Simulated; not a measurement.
# C (Fd-3m): Mg_i (void), q = +1

Wanted: the geometry of Mg_i (void) at charge +1 in C (Fd-3m), and the states that it brings. We take a cell of 128 host atoms with 1 Mg put in.

Main program and level: unnamed code; plane-wave PAW DFT, PBEsol; relaxation and single points of a defect supercell at fixed charge in a uniform background.

### 1. The starting structure

The cell holds 129 atoms: 128 C and 1 Mg. Its edges and angles: a = 10.052 Å, b = 10.052 Å, c = 10.052 Å, α = 60.0°, β = 60.0°, γ = 60.0°. It derives from C (space group Fd-3m). Nearest the centre at fractional (0.188, 0.688, 0.688): Mg129 at 0.00 Å, C61 at 1.54 Å, C55 at 1.54 Å, C31 at 1.54 Å, C63 at 1.54 Å, C54 at 1.78 Å, C56 at 1.78 Å, C62 at 1.78 Å. The cell carries charge +1.

Known beforehand: the electronic dielectric constant, 5.87, and the static one, 5.87, from a response run on this crystal (DFPT, PBEsol) at that run's own cell.

The cell's shortest repeat is 10.1 Å.

The run is spin-polarised, with the moment locked to 1 μB.

### 2. Relaxing the atoms, PBEsol

Random displacements of about 0.05 Å break the site symmetry at the start, so that the relaxation can reach a distorted minimum if there is one. Forces are taken at one point at (¼, ¼, ¼). The cell holds 1 electron fewer than the neutral one, with a uniform background that keeps it neutral on the whole. The electron count is odd, so at least one spin is unpaired; this run locks the moment at 1 μB.

File qp1_M1.relax/input.yaml:

```yaml
crystal:
  lattice:
    - [0.0, 7.10752372, 7.10752372]
    - [7.10752372, 0.0, 7.10752372]
    - [7.10752372, 7.10752372, 0.0]
  atoms:
    - { symbol: C, position: [0.0, 0.0, 0.0] }
    - { symbol: C, position: [0.0625, 0.0625, 0.0625] }
[... 2 atom lines left out ...]
    - { symbol: C, position: [0.0, 0.0, 0.5] }
    - { symbol: C, position: [0.0625, 0.0625, 0.5625] }
    - { symbol: C, position: [0.0, 0.0, 0.75] }
[... 9 atom lines left out ...]
    - { symbol: C, position: [0.0, 0.5, 0.0] }
    - { symbol: C, position: [0.0625, 0.5625, 0.0625] }
[... 3 atom lines left out ...]
    - { symbol: C, position: [0.0625, 0.5625, 0.5625] }
    - { symbol: C, position: [0.0, 0.5, 0.75] }
    - { symbol: C, position: [0.0625, 0.5625, 0.8125] }
    - { symbol: C, position: [0.0, 0.75, 0.0] }
[... 3 atom lines left out ...]
    - { symbol: C, position: [0.0, 0.75, 0.5] }
    - { symbol: C, position: [0.0625, 0.8125, 0.5625] }
    - { symbol: C, position: [0.0, 0.75, 0.75] }
    - { symbol: C, position: [0.0625, 0.8125, 0.8125] }
[... 2 atom lines left out ...]
    - { symbol: C, position: [0.25, 0.0, 0.25] }
[... 1 atom line left out ...]
    - { symbol: C, position: [0.25, 0.0, 0.5] }
[... 1 atom line left out ...]
    - { symbol: C, position: [0.25, 0.0, 0.75] }
[... 1 atom line left out ...]
    - { symbol: C, position: [0.25, 0.25, 0.0] }
[... 5 atom lines left out ...]
    - { symbol: C, position: [0.25, 0.25, 0.75] }
    - { symbol: C, position: [0.3125, 0.3125, 0.8125] }
    - { symbol: C, position: [0.25, 0.5, 0.0] }
[... 3 atom lines left out ...]
    - { symbol: C, position: [0.25, 0.5, 0.5] }
    - { symbol: C, position: [0.3125, 0.5625, 0.5625] }
    - { symbol: C, position: [0.25, 0.5, 0.75] }
    - { symbol: C, position: [0.3125, 0.5625, 0.8125] }
    - { symbol: C, position: [0.25, 0.75, 0.0] }
[... 1 atom line left out ...]
    - { symbol: C, position: [0.25, 0.75, 0.25] }
    - { symbol: C, position: [0.3125, 0.8125, 0.3125] }
    - { symbol: C, position: [0.25, 0.75, 0.5] }
    - { symbol: C, position: [0.3125, 0.8125, 0.5625] }
    - { symbol: C, position: [0.25, 0.75, 0.75] }
    - { symbol: C, position: [0.3125, 0.8125, 0.8125] }
[... 14 atom lines left out ...]
    - { symbol: C, position: [0.5, 0.25, 0.75] }
[... 5 atom lines left out ...]
    - { symbol: C, position: [0.5, 0.5, 0.5] }
    - { symbol: C, position: [0.5625, 0.5625, 0.5625] }
    - { symbol: C, position: [0.5, 0.5, 0.75] }
[... 3 atom lines left out ...]
    - { symbol: C, position: [0.5, 0.75, 0.25] }
[... 1 atom line left out ...]
    - { symbol: C, position: [0.5, 0.75, 0.5] }
[... 1 atom line left out ...]
    - { symbol: C, position: [0.5, 0.75, 0.75] }
[... 6 atom lines left out ...]
    - { symbol: C, position: [0.8125, 0.0625, 0.5625] }
    - { symbol: C, position: [0.75, 0.0, 0.75] }
[... 10 atom lines left out ...]
    - { symbol: C, position: [0.8125, 0.5625, 0.0625] }
[... 6 atom lines left out ...]
    - { symbol: C, position: [0.75, 0.75, 0.0] }
[... 5 atom lines left out ...]
    - { symbol: C, position: [0.75, 0.75, 0.75] }
    - { symbol: C, position: [0.8125, 0.8125, 0.8125] }
    - { symbol: Mg, position: [0.1875, 0.6875, 0.6875] }
  host:
    repeats: [4, 4, 4]
    atoms:
      - { symbol: C, position: [0.0, 0.0, 0.0] }
      - { symbol: C, position: [0.25, 0.25, 0.25] }
total_charge: 1
basis:
  ecutwfc: 420
  xc_grid: 2
hamiltonian:
  xc: pbesol
  pseudopotentials: { kind: paw, paw: { folder: soft_1 }, xc_functional: pbe }
kpoints:
  mp_grid: { grid: [1, 1, 1], shift: [0.25, 0.25, 0.25] }
magnetization:
  spin_polarized: true
  initial_magnetization: 1
  spin_locking: { lock_magnetization: hard }
scf:
  occupations: { method: fixed }
  max_iter: 100
output:
  forces: true
  charged_corrections:
    epsilon: 5.87
    static_epsilon: 5.87
    defect_position: [0.1875, 0.6875, 0.6875]
relax:
  f_tol: 0.02
  max_steps: 80
  random_displacement: { amplitude: 0.05, seed: 9305 }
checkpoint:
  write: "../qp1_M1.relax.run"
  compress: false
  write_wavefunctions: true
  write_every: 100000
```

Command:

```console
$ dft run input.yaml --threads 4 --pin off --max-ram 7536MiB --backend cpu --events-out ev --progress --plain --runs-dir out
```

Numbers of over 12 decimals in the logs are rounded to 6 here.

Output:

```text
[... repeated set-up lines and file paths are left out, and long positions are rounded to six places ...]
Engine: dft, aarch64-unknown-linux-gnu
Pseudopotentials: kind: paw
Pseudopotential: C, paw, valence charge 4, recommended cutoff 420 eV (normal), soft_1/C.paw
Pseudopotential: Mg, paw, valence charge 10, recommended cutoff 420 eV (normal), soft_1/Mg.paw
Functional definition: PBEsol
  exchange = pbesol_x
  correlation = pbesol_c
Crystal: 129 atoms, lattice volume = 718.100 Å³
Basis set: ecut = 420 eV, 14163 PW (Γ), exchange–correlation on 144×144×144 points (8 copies of the dense FFT grid, shifted against one another)
Bands: 390, of which v1, the nominal top of the filled ones, is band 261 counted from 1 (260 counted from 0)
Symmetry: 1 space group operations
k-points: 1
Non-local potential: C, projectors of the file, l = 0: 2, l = 1: 2, l = 2: 1
Non-local potential: Mg, projectors of the file, l = 0: 3, l = 1: 2, l = 2: 1
PAW form: soft (Blöchl's): semilocal exchange-correlation on the pseudo side does not see the compensation charge
PAW frozen core: C, regenerated for the run's functional, and the local potential with it (the file was generated under x = pbe(κ = 0.804, μ = 0.219515), c = pbe(β = 0.066725))
PAW frozen core: Mg, regenerated for the run's functional, and the local potential with it (the file was generated under x = pbe(κ = 0.804, μ = 0.219515), c = pbe(β = 0.066725))
PAW one-centre angular grid: C, 110 points (default); XC on 64 Gauss nodes
PAW one-centre angular grid: Mg, 110 points (default); XC on 64 Gauss nodes
Initial density: superposition of atomic densities (chi_scale 0.1, normalization cell, long waves kept (reshape's long-wave potential 0.31 eV rms))
Starting moments: Σ|m| = 1 μB on 129 of 129 sites
Initial wavefunctions: pseudopotential atomic-orbital guess
Functional: x = pbesol(κ = 0.804, μ = 0.123457), c = pbesol(β = 0.046)
SCF iter   1: F=—  HF=-33509.447717 eV  |F-HF|=—  |Δ(HF+E_count)|=         —  Δρ=7.23e-2 (↑7.23e-2 ↓7.21e-2)  dr2=1.22e2  dr2_m=4.81e-2  M=1.000 μB ∫|m|=1.013 μB  β_m=0.30  ethr=3.10e-3  ⟨swp⟩=5.0  Hψ=2638  notcnv=0  defer=254
preconditioner: auto → Resta (q_TF=auto, 2.586 Å⁻¹)  ε∞=4.3  [insulator: Δε(μ)=0.045 eV  Ē_g=17.178 eV  n_scr=180 (ndim 8)  ℏωp=31.4 eV  f_vac=0.000  ε∞_Penn≈4.3]
spin=Collinear: Resta preconditioning applied to the charge; magnetization (m = ρ↑ − ρ↓) channel mixes plain (no charge-response kernel on spin).
SCF iter   2: F=—  HF=-33487.348456 eV  |F-HF|=—  |Δ(HF+E_count)|=    2.21e1  Δρ=5.20e-2 (↑5.20e-2 ↓5.20e-2)  dr2=6.14e1  dr2_m=2.48e-2  M=1.000 μB ∫|m|=1.014 μB  β_m=0.65  ethr=3.10e-3  ⟨swp⟩=3.0  Hψ=1115  notcnv=0  defer=254
SCF iter   3: F=—  HF=-33464.193710 eV  |F-HF|=—  |Δ(HF+E_count)|=    2.32e1  Δρ=6.97e-3 (↑6.97e-3 ↓5.03e-3)  dr2=7.49e-1  dr2_m=3.39e-2  M=1.000 μB ∫|m|=1.055 μB  β_m=0.70  ethr=3.10e-3  ⟨swp⟩=4.0  Hψ=1075  notcnv=0  defer=254
SCF iter   4: F=—  HF=-33464.222687 eV  |F-HF|=—  |Δ(HF+E_count)|=   2.90e-2  Δρ=2.07e-3 (↑2.07e-3 ↓2.04e-3)  dr2=6.88e-2  dr2_m=6.85e-4  M=1.000 μB ∫|m|=1.059 μB  β_m=0.74  ethr=1.44e-4  ⟨swp⟩=2.5  Hψ=1322  notcnv=0  defer=255
SCF iter   5: F=—  HF=-33464.252553 eV  |F-HF|=—  |Δ(HF+E_count)|=   2.99e-2  Δρ=6.81e-4 (↑6.81e-4 ↓5.84e-4)  dr2=5.40e-3  dr2_m=2.63e-4  M=1.000 μB ∫|m|=1.060 μB  β_m=0.82  ethr=1.32e-5  ⟨swp⟩=3.0  Hψ=918  notcnv=0  defer=255
SCF iter   6: F=—  HF=-33464.256158 eV  |F-HF|=—  |Δ(HF+E_count)|=   3.60e-3  Δρ=1.21e-4 (↑1.21e-4 ↓1.13e-4)  dr2=2.36e-4  dr2_m=8.10e-6  M=1.000 μB ∫|m|=1.062 μB  β_m=0.81  ethr=1.04e-6  ⟨swp⟩=2.0  Hψ=1301  notcnv=0  defer=255
SCF iter   7: F=—  HF=-33464.256263 eV  |F-HF|=—  |Δ(HF+E_count)|=   1.05e-4  Δρ=4.78e-5 (↑4.78e-5 ↓2.83e-5)  dr2=2.37e-5  dr2_m=3.20e-6  M=1.000 μB ∫|m|=1.063 μB  β_m=0.86  ethr=4.53e-8  ⟨swp⟩=2.0  Hψ=1051  notcnv=0  defer=255
SCF iter   8: F=—  HF=-33464.256272 eV  |F-HF|=—  |Δ(HF+E_count)|=   8.70e-6  Δρ=1.47e-5 (↑1.47e-5 ↓7.01e-6)  dr2=2.19e-6  dr2_m=3.47e-7  M=1.000 μB ∫|m|=1.063 μB  β_m=0.92  ethr=1.92e-9  ⟨swp⟩=3.5  Hψ=1831  notcnv=0
SCF iter   9: F=-33464.256272 eV  HF=-33464.256272 eV  |F-HF|=1.69e-7  |Δ(HF+E_count)|=   1.45e-7  Δρ=4.63e-6 (↑4.63e-6 ↓2.91e-6)  dr2=3.19e-7  dr2_m=2.88e-8  M=1.000 μB ∫|m|=1.063 μB  ethr=4.20e-10  ⟨swp⟩=3.0  Hψ=1608  notcnv=0
SCF 1 converged in 9 iterations: F = -33464.256272 eV  dr2 = 3.19e-7
  greatest PAW one-centre occupation: 1.010 electrons in one spin orbital (limit 2), on the Mg atom at site 128 (counted from 0), in its partial waves of l = 1
relax step   1: F+E_penalty+E_count = -33464.25627161 eV  Δ(F+E_penalty+E_count) = +0.000e0 eV  max|allowed force component| = 1.054e1 eV/Å  Δτ_max = 0.0000 Å  (9 SCF iters, dr2 threshold 1.00e-5 eV, accepted)
[... the SCF cycles and remarks between the steps are left out from here to the last step ...]
relax step   2: F+E_penalty+E_count = -33474.83100903 eV  Δ(F+E_penalty+E_count) = -1.057e1 eV  max|allowed force component| = 6.454e0 eV/Å  Δτ_max = 0.0919 Å  (6 SCF iters, dr2 threshold 1.00e-4 eV, accepted)
relax step   3: F+E_penalty+E_count = -33479.30454324 eV  Δ(F+E_penalty+E_count) = -4.474e0 eV  max|allowed force component| = 1.424e0 eV/Å  Δτ_max = 0.2000 Å  (7 SCF iters, dr2 threshold 1.00e-4 eV, accepted)
relax step   4: F+E_penalty+E_count = -33479.22274522 eV  Δ(F+E_penalty+E_count) = +8.180e-2 eV  max|allowed force component| = 2.233e0 eV/Å  Δτ_max = 0.2000 Å  (7 SCF iters, dr2 threshold 1.00e-4 eV, rejected (line search))
relax step   5: F+E_penalty+E_count = -33479.59172289 eV  Δ(F+E_penalty+E_count) = -2.872e-1 eV  max|allowed force component| = 6.114e-1 eV/Å  Δτ_max = 0.0975 Å  (8 SCF iters, accepted)
relax step   6: F+E_penalty+E_count = -33479.66263072 eV  Δ(F+E_penalty+E_count) = -7.091e-2 eV  max|allowed force component| = 1.231e0 eV/Å  Δτ_max = 0.1000 Å  (6 SCF iters, dr2 threshold 2.34e-5 eV, accepted)
relax step   7: F+E_penalty+E_count = -33479.78997566 eV  Δ(F+E_penalty+E_count) = -1.273e-1 eV  max|allowed force component| = 3.750e-1 eV/Å  Δτ_max = 0.0803 Å  (5 SCF iters, dr2 threshold 1.00e-4 eV, accepted)
relax step   8: F+E_penalty+E_count = -33479.80654419 eV  Δ(F+E_penalty+E_count) = -1.657e-2 eV  max|allowed force component| = 2.491e-1 eV/Å  Δτ_max = 0.0264 Å  (5 SCF iters, dr2 threshold 1.31e-5 eV, accepted)
relax step   9: F+E_penalty+E_count = -33479.80832312 eV  Δ(F+E_penalty+E_count) = -1.779e-3 eV  max|allowed force component| = 9.944e-2 eV/Å  Δτ_max = 0.0119 Å  (5 SCF iters, dr2 threshold 5.76e-6 eV, accepted)
relax step  10: F+E_penalty+E_count = -33479.80989886 eV  Δ(F+E_penalty+E_count) = -1.576e-3 eV  max|allowed force component| = 3.653e-2 eV/Å  Δτ_max = 0.0040 Å  (4 SCF iters, dr2 threshold 1.58e-6 eV, accepted)
relax step  11: F+E_penalty+E_count = -33479.81006259 eV  Δ(F+E_penalty+E_count) = -1.637e-4 eV  max|allowed force component| = 2.446e-2 eV/Å  Δτ_max = 0.0013 Å  (5 SCF iters, accepted)
relax step  12: F+E_penalty+E_count = -33479.80737741 eV  Δ(F+E_penalty+E_count) = +2.685e-3 eV  max|allowed force component| = 2.285e-1 eV/Å  Δτ_max = 0.0112 Å  (6 SCF iters, rejected (line search))
SCF iter   1: F=—  HF=-33479.811211 eV  |F-HF|=—  |Δ(HF+E_count)|=         —  Δρ=2.97e-4 (↑2.97e-4 ↓1.92e-4)  dr2=1.03e-3  dr2_m=7.36e-5  M=1.000 μB ∫|m|=1.114 μB  β_m=0.30  ethr=2.11e-6  ⟨swp⟩=5.0  Hψ=1470  notcnv=0  defer=255
SCF iter   2: F=—  HF=-33479.811047 eV  |F-HF|=—  |Δ(HF+E_count)|=   1.64e-4  Δρ=2.09e-4 (↑2.09e-4 ↓1.32e-4)  dr2=4.56e-4  dr2_m=3.87e-5  M=1.000 μB ∫|m|=1.114 μB  β_m=0.61  ethr=1.97e-7  ⟨swp⟩=2.0  Hψ=799  notcnv=0  defer=255
SCF iter   3: F=—  HF=-33479.810937 eV  |F-HF|=—  |Δ(HF+E_count)|=   1.10e-4  Δρ=2.04e-5 (↑2.04e-5 ↓1.60e-5)  dr2=3.76e-6  dr2_m=7.12e-7  M=1.000 μB ∫|m|=1.114 μB  β_m=0.63  ethr=8.75e-8  ⟨swp⟩=2.0  Hψ=1049  notcnv=0  defer=249
SCF iter   4: F=—  HF=-33479.810209 eV  |F-HF|=—  |Δ(HF+E_count)|=   7.28e-4  Δρ=5.08e-6 (↑4.53e-6 ↓5.08e-6)  dr2=1.92e-7  dr2_m=5.33e-8  M=1.000 μB ∫|m|=1.114 μB  β_m=0.78  ethr=7.23e-10  ⟨swp⟩=2.5  Hψ=1051  notcnv=0  defer=249
iter 5 did not close the SCF: its close was put off for a magnetic moment that had not settled (scf_convergence_deferred on its scf_iter line)
SCF iter   5: F=-33479.810209 eV  HF=-33479.810209 eV  |F-HF|=1.02e-9  |Δ(HF+E_count)|=   8.57e-8  Δρ=9.82e-7 (↑8.12e-7 ↓9.82e-7)  dr2=9.77e-9  dr2_m=2.00e-9  M=1.000 μB ∫|m|=1.114 μB  β_m=0.81  ethr=1.92e-11  ⟨swp⟩=4.0  Hψ=1833  notcnv=0
SCF iter   6: F=-33479.810209 eV  HF=-33479.810209 eV  |F-HF|=2.18e-11  |Δ(HF+E_count)|=   2.18e-9  Δρ=1.97e-7 (↑1.97e-7 ↓1.80e-7)  dr2=4.53e-10  dr2_m=9.46e-11  M=1.000 μB ∫|m|=1.114 μB  ethr=1.88e-12  ⟨swp⟩=1.0  Hψ=1836  notcnv=0
SCF 13 converged in 6 iterations: F = -33479.810209 eV  dr2 = 4.53e-10
relax step  13: F+E_penalty+E_count = -33479.81020944 eV  Δ(F+E_penalty+E_count) = -1.469e-4 eV  max|allowed force component| = 4.998e-3 eV/Å  Δτ_max = 0.0007 Å  (6 SCF iters, accepted)
NSCF: frozen V_eff on 1 k-points
the band table was solved once a step of the walk had ended and its energy, with any forces and stress, was formed, with the checks that follow a solve (3714 applications of the Hamiltonian). They found nothing against the state; [...]
SCF converged after 6 iterations
Stability checked in part: among states of this total moment the steps that led to this state did not find it unstable. No probe was made; neither looks for a lower state of another moment (fixed_total_moment; see scf.lower_state_search)
Magnetization: 1.0000 μB (261.0000 up, 260.0000 down)
Absolute magnetization: 1.1112 μB (∫|ρ↑−ρ↓|, with the PAW one-centre terms)
Spin contamination: 0.0021 ħ² per cell (⟨S²⟩ above its minimum at these occupations)
Per-site moments (μB) at R_I (Å): [(3.457483809853376e-5, 0.632941), (-0.000128023, 0.630728), (0.000466577, 0.630728), [... 126 left out ...]
Free energy (F): -33479.810209 eV
Harris-Foulkes:  -33479.810209 eV  (|F-HF|=2.18e-11)
Internal energy: -33479.810209 eV  (E = F + TS)
E sigma→0 (E₀):  -33479.810209 eV
Fermi energy:    15.728419 (↑ 15.728419, ↓ 13.822464) eV
--- Per-component energies (eV) ---
  E_band       = 2100.388519
  E_kinetic    = 11639.554336
  E_local      = -8714.842331  (includes V_loc(G=0)·N_el)
  E_nonlocal   = 3139.562384
  E_hartree    = 2317.820306
  E_xc         = -6107.243301
  E_vxc        = -7568.341688  (∫ρ·V_xc dr)
  E_paw        = -12584.643283  (= ΣΔE_a)
  E_vpaw       = -1031.187225  (= ΣTr[D̂ρ^β])
  E_aug_tail   = 0.002451  (compensation charges beyond the density's cutoff)
  E_ewald      = -23172.780497
  E_core_change = 2.759725  (= ΣΔE_core)
  E_smearing   = -0.000000  (= −TS)
  E_closure    = -0.000000  (closes the sum)
  E_deformation_potential = 22.146380  (in the stress; not in F)
  Σ components = -33479.810209   (vs F -33479.810209, Δ=0.00e0)
--- Forces (eV/Å), atoms counted from 1 ---
  atom   1  C     -0.00032922    -0.00003936     0.00033650
  atom   2  C      0.00029246     0.00080371     0.00016855
  [... 27 atoms left out ...]
  atom  30  C      0.00284914    -0.00135744     0.00015050
  atom  31  C      0.00094069     0.00499798     0.00450342
  atom  32  C      0.00388881    -0.00282661    -0.00059633
  [... 21 atoms left out ...]
  atom  54  C     -0.00211577     0.00003082     0.00036201
  atom  55  C     -0.00327980     0.00324845    -0.00398735
  atom  56  C      0.00015344    -0.00007706     0.00074878
  [... 4 atoms left out ...]
  atom  61  C     -0.00111228    -0.00017385     0.00221051
  atom  62  C     -0.00006344     0.00015740     0.00332124
  atom  63  C     -0.00434906    -0.00119623    -0.00118577
  [... 65 atoms left out ...]
  atom 129  Mg    -0.00114157    -0.00385286    -0.00413131
  max |Σ_I F_I| component: 1.20e-5 eV/Å
--- Charged-cell corrections in eV (Makov–Payne, q = +1.000 e, ε = 5.870) ---
  F (periodic)     = -33479.810209  (uncorrected; the corrections below are reported, never added to it)
  E_corr1          = +0.395605  (monopole, q²α_M/2εL)
  F Makov-Payne    = -33479.414605  (F + E_corr1; no measured alignment; for a localised charge, not one spread in a band: unchecked)
  no potential alignment in this run, which stands beside a crystal: run the host's input off dft write-host-input, and read the two finished runs by dft place-levels (neither reads a slab, a wire or a sheet, whose cell leaves a vacuum)
--- Band table (eV) ---
  k-point 0 ↑: bands = ["-60.8472", "-28.0151", "-27.9106", "-27.8110", [... 382 left out ...] "24.6532", "24.6674", "24.6858", "24.7064"]
  k-point 0 ↓: bands = ["-60.8390", "-27.9963", "-27.9076", "-27.7969", [... 382 left out ...] "24.6637", "24.6760", "24.6937", "24.7140"]
--- Relaxed structure (13 steps of the walk, 11 accepted, 0 SCFs on fresh bases) ---
  F+E_penalty+E_count = -33479.81020944 eV   max|allowed force component| = 4.998e-3 eV/Å
  atoms:
    - { symbol: C, position: [-0.000248, 0.000153, 0.000454] }
    - { symbol: C, position: [0.062571, 0.063069, 0.061676] }
    [... 27 atoms left out ...]
    - { symbol: C, position: [0.070761, 0.827696, 0.524038] }
    - { symbol: C, position: [-0.030500, 0.742835, 0.794165] }
    - { symbol: C, position: [0.050183, 0.816343, 0.828962] }
    [... 21 atoms left out ...]
    - { symbol: C, position: [0.321220, 0.556106, 0.552591] }
    - { symbol: C, position: [0.255415, 0.484601, 0.756669] }
    - { symbol: C, position: [0.317833, 0.557450, 0.817904] }
    [... 4 atoms left out ...]
    - { symbol: C, position: [0.259710, 0.760516, 0.468706] }
    - { symbol: C, position: [0.321460, 0.820109, 0.553052] }
    - { symbol: C, position: [0.255561, 0.753620, 0.756961] }
    [... 65 atoms left out ...]
    - { symbol: Mg, position: [0.172057, 0.700022, 0.678304] }
```

The job ended after 6.2 min (4 threads of Arm Neoverse V2, shared host; peak memory 3.3 GiB).

Relaxation path:

```csv
step,energy less that of the first step (eV),largest force component (eV/Å)
1,0.0000,10.5373
2,-10.5747,6.4539
3,-15.0483,1.4244
4,-14.9665,2.2326
5,-15.3355,0.6114
6,-15.4064,1.2308
7,-15.5337,0.3750
8,-15.5503,0.2491
9,-15.5521,0.0994
10,-15.5536,0.0365
11,-15.5538,0.0245
12,-15.5511,0.2285
13,-15.5539,0.0050
```

Relaxation steps 4, 12 were tried and not accepted.

The atoms that moved most (Å, from the sites as typed, ahead of the random displacement):

| atom | dx | dy | dz | length |
| --- | --- | --- | --- | --- |
| C31 | 0.263 | 0.096 | -0.269 | 0.388 |
| C30 | -0.166 | -0.216 | 0.166 | 0.319 |
| C61 | -0.148 | -0.155 | 0.143 | 0.257 |
| Mg129 | 0.023 | -0.176 | -0.022 | 0.179 |
| C24 | 0.065 | 0.026 | -0.146 | 0.162 |
| C32 | 0.144 | 0.028 | -0.061 | 0.159 |
| C63 | 0.075 | 0.088 | 0.064 | 0.132 |
| C60 | -0.082 | -0.060 | 0.084 | 0.132 |

The largest force component ends at 0.0050 eV/Å, within the tolerance of 0.02 eV/Å. The energy fell by 15.55 eV, counted from the randomly displaced start.

Neighbours of Mg129 at the end:

```csv
atom,distance (Å)
C31,1.715
C61,1.727
C55,1.775
C63,1.778
C30,1.836
C32,1.909
C24,1.912
C62,1.923
C54,1.924
```

Among the bonds that opened: C30–C31 1.54 to 2.22 Å.

[end of part 1 of 2]

[Logs are printed without paths, hosts, clocks, repeated set-up lines and the standing remarks that a program may print on its own settings, such as how far it seeks lower states.]

[Hosts, paths, dates, database ids (printed as entryN), source tags and the programs' standing remarks are cut or masked in the printed files.]

[A defect's name tells the site on which it was built; relaxed atoms can leave that site.]

[For some hosts the program warned that the k-mesh of the response run may be too coarse for force constants and the static dielectric constant; such warnings are not shown here.]
